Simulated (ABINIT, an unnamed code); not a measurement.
# Li2HN (Imm2): Bethe-Salpeter spectra with ABINIT, part 2 of 2

Aim: the absorption spectrum of Li2HN (Imm2) with electron-hole interaction, and what each part of the kernel does.

ABINIT 10.8.3 and the unnamed code; LDA and many-body steps on it, plane waves. Known limits of the many-body steps: not at the basis limit; coarse k mesh; bindings not settled in the k mesh.

So far. Step 12 (Empty states on the mesh, 8×8×8 mesh, 22 bands): On this mesh the gap is 2.886 eV.

**13. Denser, shifted k mesh (8×8×8)**

This step: Bethe-Salpeter equation on LDA with a scissors shift, plane waves, norm-conserving pseudopotentials.

run.abi

```
acell 3*1.0 Angstrom
rprim 
  -1.773195000000 2.707375000000 1.727571000000
  1.773195000000 -2.707375000000 1.727571000000
  1.773195000000 2.707375000000 -1.727571000000
ntypat 3
znucl 3 1 7
natom 4
typat 1 1 2 3
xred 
  0.805913000000 0.522038000000 0.283875000000
  0.238163000000 0.522038000000 0.716125000000
  0.237489000000 0.237489000000 0.000000000000
  0.938435000000 0.938435000000 0.000000000000
pp_dirpath "pseudos"
pseudos "Li.upf, H.upf, N.upf"
ecut 36
ngkpt 8 8 8
nshiftk 1
shiftk 0.11 0.21 0.31
kptopt 3
chksymbreak 0
istwfk *1
occopt 1
irdwfk 1
optdriver 99
bs_calctype 1
mbpt_sciss 1.712 eV
bs_loband 4
nband 9
bs_exchange_term 1
bs_coulomb_term 21
bs_coupling 0
bs_algorithm 2
bs_freq_mesh 0 11 0.1 eV
zcut 0.15 eV
ecuteps 3
ecutwfn 18
inclvkb 2
mdf_epsinf 3.66
irdden 1
bs_haydock_niter 300
bs_haydock_tol -0.02 0
indata_prefix "in"
outdata_prefix "out"
tmpdata_prefix "tmp"
```

Launch:

```sh
$ OMP_NUM_THREADS=1 mpirun -n 4 abinit run.abi > log
```

This step gave:

| Quantity | Value |
| --- | --- |
| direct gap of the transition levels | 4.770 eV |
| transitions in the window | 4608 |
| Coulomb term of one mesh cell | 0.4350 eV |

The ε₂ has structure finer than the step of the table below, so its rows give means over 0.25 eV, whole bins alone (the curve runs from 0 to 10.9 eV). Peaks (eV: height): BSE 4.200: 3.80, 5.500: 5.66, 6.900: 5.85, 8.200: 4.36; no electron-hole interaction 6.700: 3.75, 9.700: 4.51; Kohn-Sham, no shift 5.000: 3.75, 8.000: 4.50.

Mean over the three Cartesian directions of q; broadening 0.15 eV; transition window only. Limits: finite bands, cutoff and mesh; exciton not shown settled in the k mesh. ε₂ against photon energy; means over each step:

```
photon energy (eV)      BSE  no electron-hole interaction  Kohn-Sham, no shift
              0.25  0.00458                       0.00215              0.00492
              0.50  0.00928                       0.00431              0.00999
              0.75   0.0142                       0.00654               0.0154
              1.00   0.0196                       0.00888               0.0213
              1.25   0.0255                        0.0114               0.0281
              1.50   0.0324                        0.0140               0.0361
              1.75   0.0404                        0.0170               0.0460
              2.00   0.0502                        0.0202               0.0590
              2.25   0.0624                        0.0239               0.0776
              2.50   0.0786                        0.0281                0.109
              2.75    0.101                        0.0331                0.181
              3.00    0.134                        0.0390                0.409
              3.25    0.190                        0.0464                0.640
              3.50    0.300                        0.0560                0.690
              3.75    0.598                        0.0690                 1.00
              4.00     1.88                        0.0883                 1.30
              4.25     3.07                         0.122                 1.97
              4.50     2.18                         0.209                 2.69
              4.75     2.77                         0.463                 3.36
              5.00     2.96                         0.655                 3.71
              5.25     3.81                         0.718                 3.48
              5.50     5.08                          1.07                 3.21
              5.75     3.69                          1.36                 3.31
              6.00     2.92                          2.10                 3.46
              6.25     2.72                          2.79                 3.08
              6.50     2.96                          3.46                 2.78
              6.75     4.39                          3.71                 2.70
              7.00     5.03                          3.42                 2.90
              7.25     3.88                          3.21                 3.32
              7.50     3.20                          3.35                 3.87
              7.75     2.60                          3.43                 4.25
              8.00     3.29                          3.02                 4.42
              8.25     4.11                          2.76                 4.35
              8.50     3.71                          2.72                 4.37
              8.75     3.49                          2.95                 4.35
              9.00     3.47                          3.39                 4.11
              9.25     3.22                          3.95                 3.15
              9.50     2.95                          4.29                 2.72
              9.75     2.37                          4.41                 2.68
             10.00     1.77                          4.36                 2.41
             10.25     1.44                          4.36                 1.87
             10.50     1.32                          4.35                 1.57
             10.75     1.42                          4.00                 1.39
```

**14. Two recursion steps**

Edit run.abi of step 13 so:

```diff
@@ -17,6 +17,6 @@
 ecut 36
-ngkpt 8 8 8
+ngkpt 4 4 4
 nshiftk 1
-shiftk 0.11 0.21 0.31
-kptopt 3
+shiftk 0 0 0
+kptopt 1
 chksymbreak 0
@@ -28,17 +28,15 @@
 mbpt_sciss 1.712 eV
-bs_loband 4
-nband 9
+bs_loband 5
+nband 8
 bs_exchange_term 1
-bs_coulomb_term 21
+bs_coulomb_term 11
 bs_coupling 0
 bs_algorithm 2
-bs_freq_mesh 0 11 0.1 eV
+bs_freq_mesh 0 8 0.05 eV
 zcut 0.15 eV
-ecuteps 3
+ecuteps 4
 ecutwfn 18
 inclvkb 2
-mdf_epsinf 3.66
-irdden 1
-bs_haydock_niter 300
-bs_haydock_tol -0.02 0
+irdscr 1
+bs_haydock_niter 2
 indata_prefix "in"
```

The run ended normally, though the input holds a fault or crude settings.

The fault put into this input: two recursion steps.

**15. The runs together**

```
                           run   mesh  transitions  broadening (eV)  direct gap (eV)  lowest state (eV)  binding (eV)  mesh cell's term (eV)  tallest peak (eV)  height
                      excitons  4×4×4          576             0.15            4.563              3.653         0.910                  0.909               6.50    6.18
    triplet (no exchange term)  4×4×4          384             0.15            4.563              3.602         0.962                  0.909                  -       -
           beyond Tamm-Dancoff  4×4×4          384             0.15            4.563              3.650         0.913                  0.909               6.50    5.91
               model screening  4×4×4          576             0.15            4.563                  -             -                  0.870               6.60    5.83
denser, shifted k mesh (6×6×6)  6×6×6         1944             0.15            4.905                  -             -                  0.580               6.90    5.70
denser, shifted k mesh (8×8×8)  8×8×8         4608             0.15            4.770                  -             -                  0.435               6.90    5.85
```

**16. Outcome**

| Property | Result |
| --- | --- |
| excitons | lowest state 3.653 eV (not settled in the k mesh) |
| triplet (no exchange term) | lowest state 3.602 eV (not settled in the k mesh) |
| beyond Tamm-Dancoff | lowest state 3.650 eV (not settled in the k mesh) |
| model screening | tallest peak 6.6 eV |
| denser, shifted k mesh (6×6×6) | tallest peak 6.9 eV |
| denser, shifted k mesh (8×8×8) | tallest peak 6.9 eV |

In words: On the 4×4×4 mesh the lowest exciton lies at 3.653 eV, 0.910 eV below the direct gap; one cell of the mesh carries a screened Coulomb term of 0.91 eV by a cubic estimate, rough for this lattice, so this binding is not shown settled. Triplet (no exchange term), against «excitons (4×4×4)»: the lowest state moves by −0.052 eV (keys changed: nband, bs_exchange_term and bs_freq_mesh). Triplets are dark. Beyond Tamm-Dancoff, against «excitons (4×4×4)»: the lowest state stays within 0.01 eV (keys changed: nband, bs_coupling and bs_freq_mesh). Model screening, against «excitons (4×4×4)»: the tallest peak goes from 6.50 eV to 6.60 eV (keys changed: bs_coulomb_term, bs_algorithm, irdscr, mdf_epsinf, irdden, bs_haydock_niter and bs_haydock_tol). Denser, shifted k mesh (6×6×6), against «model screening (4×4×4)»: the tallest peak goes from 6.60 eV to 6.90 eV (keys changed: ngkpt, shiftk, kptopt and ecuteps). Denser, shifted k mesh (8×8×8), against «denser, shifted k mesh (6×6×6)»: the tallest peak stays (keys changed: ngkpt). For «beyond Tamm-Dancoff» the program prints the energy to 0.01 eV alone, so further digits and smaller shifts mean nothing. A rigid shift treats all transitions alike. In the G0W0 table the openings from the upper filled bands to the empty bands at the same k run from +1.67 to +2.52 eV (median +2.11), where the shift is +1.71 eV, so peaks stand off by such differences. Lines within a few meV of each other can be one level split by numerical noise, or distinct levels. Screening is static and electronic alone, and only transitions inside the band window count. The 4×4×4 mesh is coarse for this cell, which bears on the long-range parts of exchange and screening.

[Paths, hosts, dates, memory and timing lines, banners, echoed tables and standing remarks are left out of the program output.]

[Logs are printed without paths, hosts, clocks, repeated set-up lines and the standing remarks that a program may print on its own settings, such as how far it seeks lower states.]

[Runs of the session that timed out or met a known fault of the program may be left out.]

[Hosts, paths, dates, database ids (printed as entryN), source tags and the programs' standing remarks are cut or masked in the printed files.]

[G0W0 gaps are taken among the corrected bands and points alone; a level outside them can change the order at an edge.]

[Where the unnamed code stands beside ABINIT at settings called matched, ABINIT's density can come from a denser mesh and the files from another edition; pairs whose starting gaps differed by over 0.03 eV were left out, so agreement reads better than it is.]
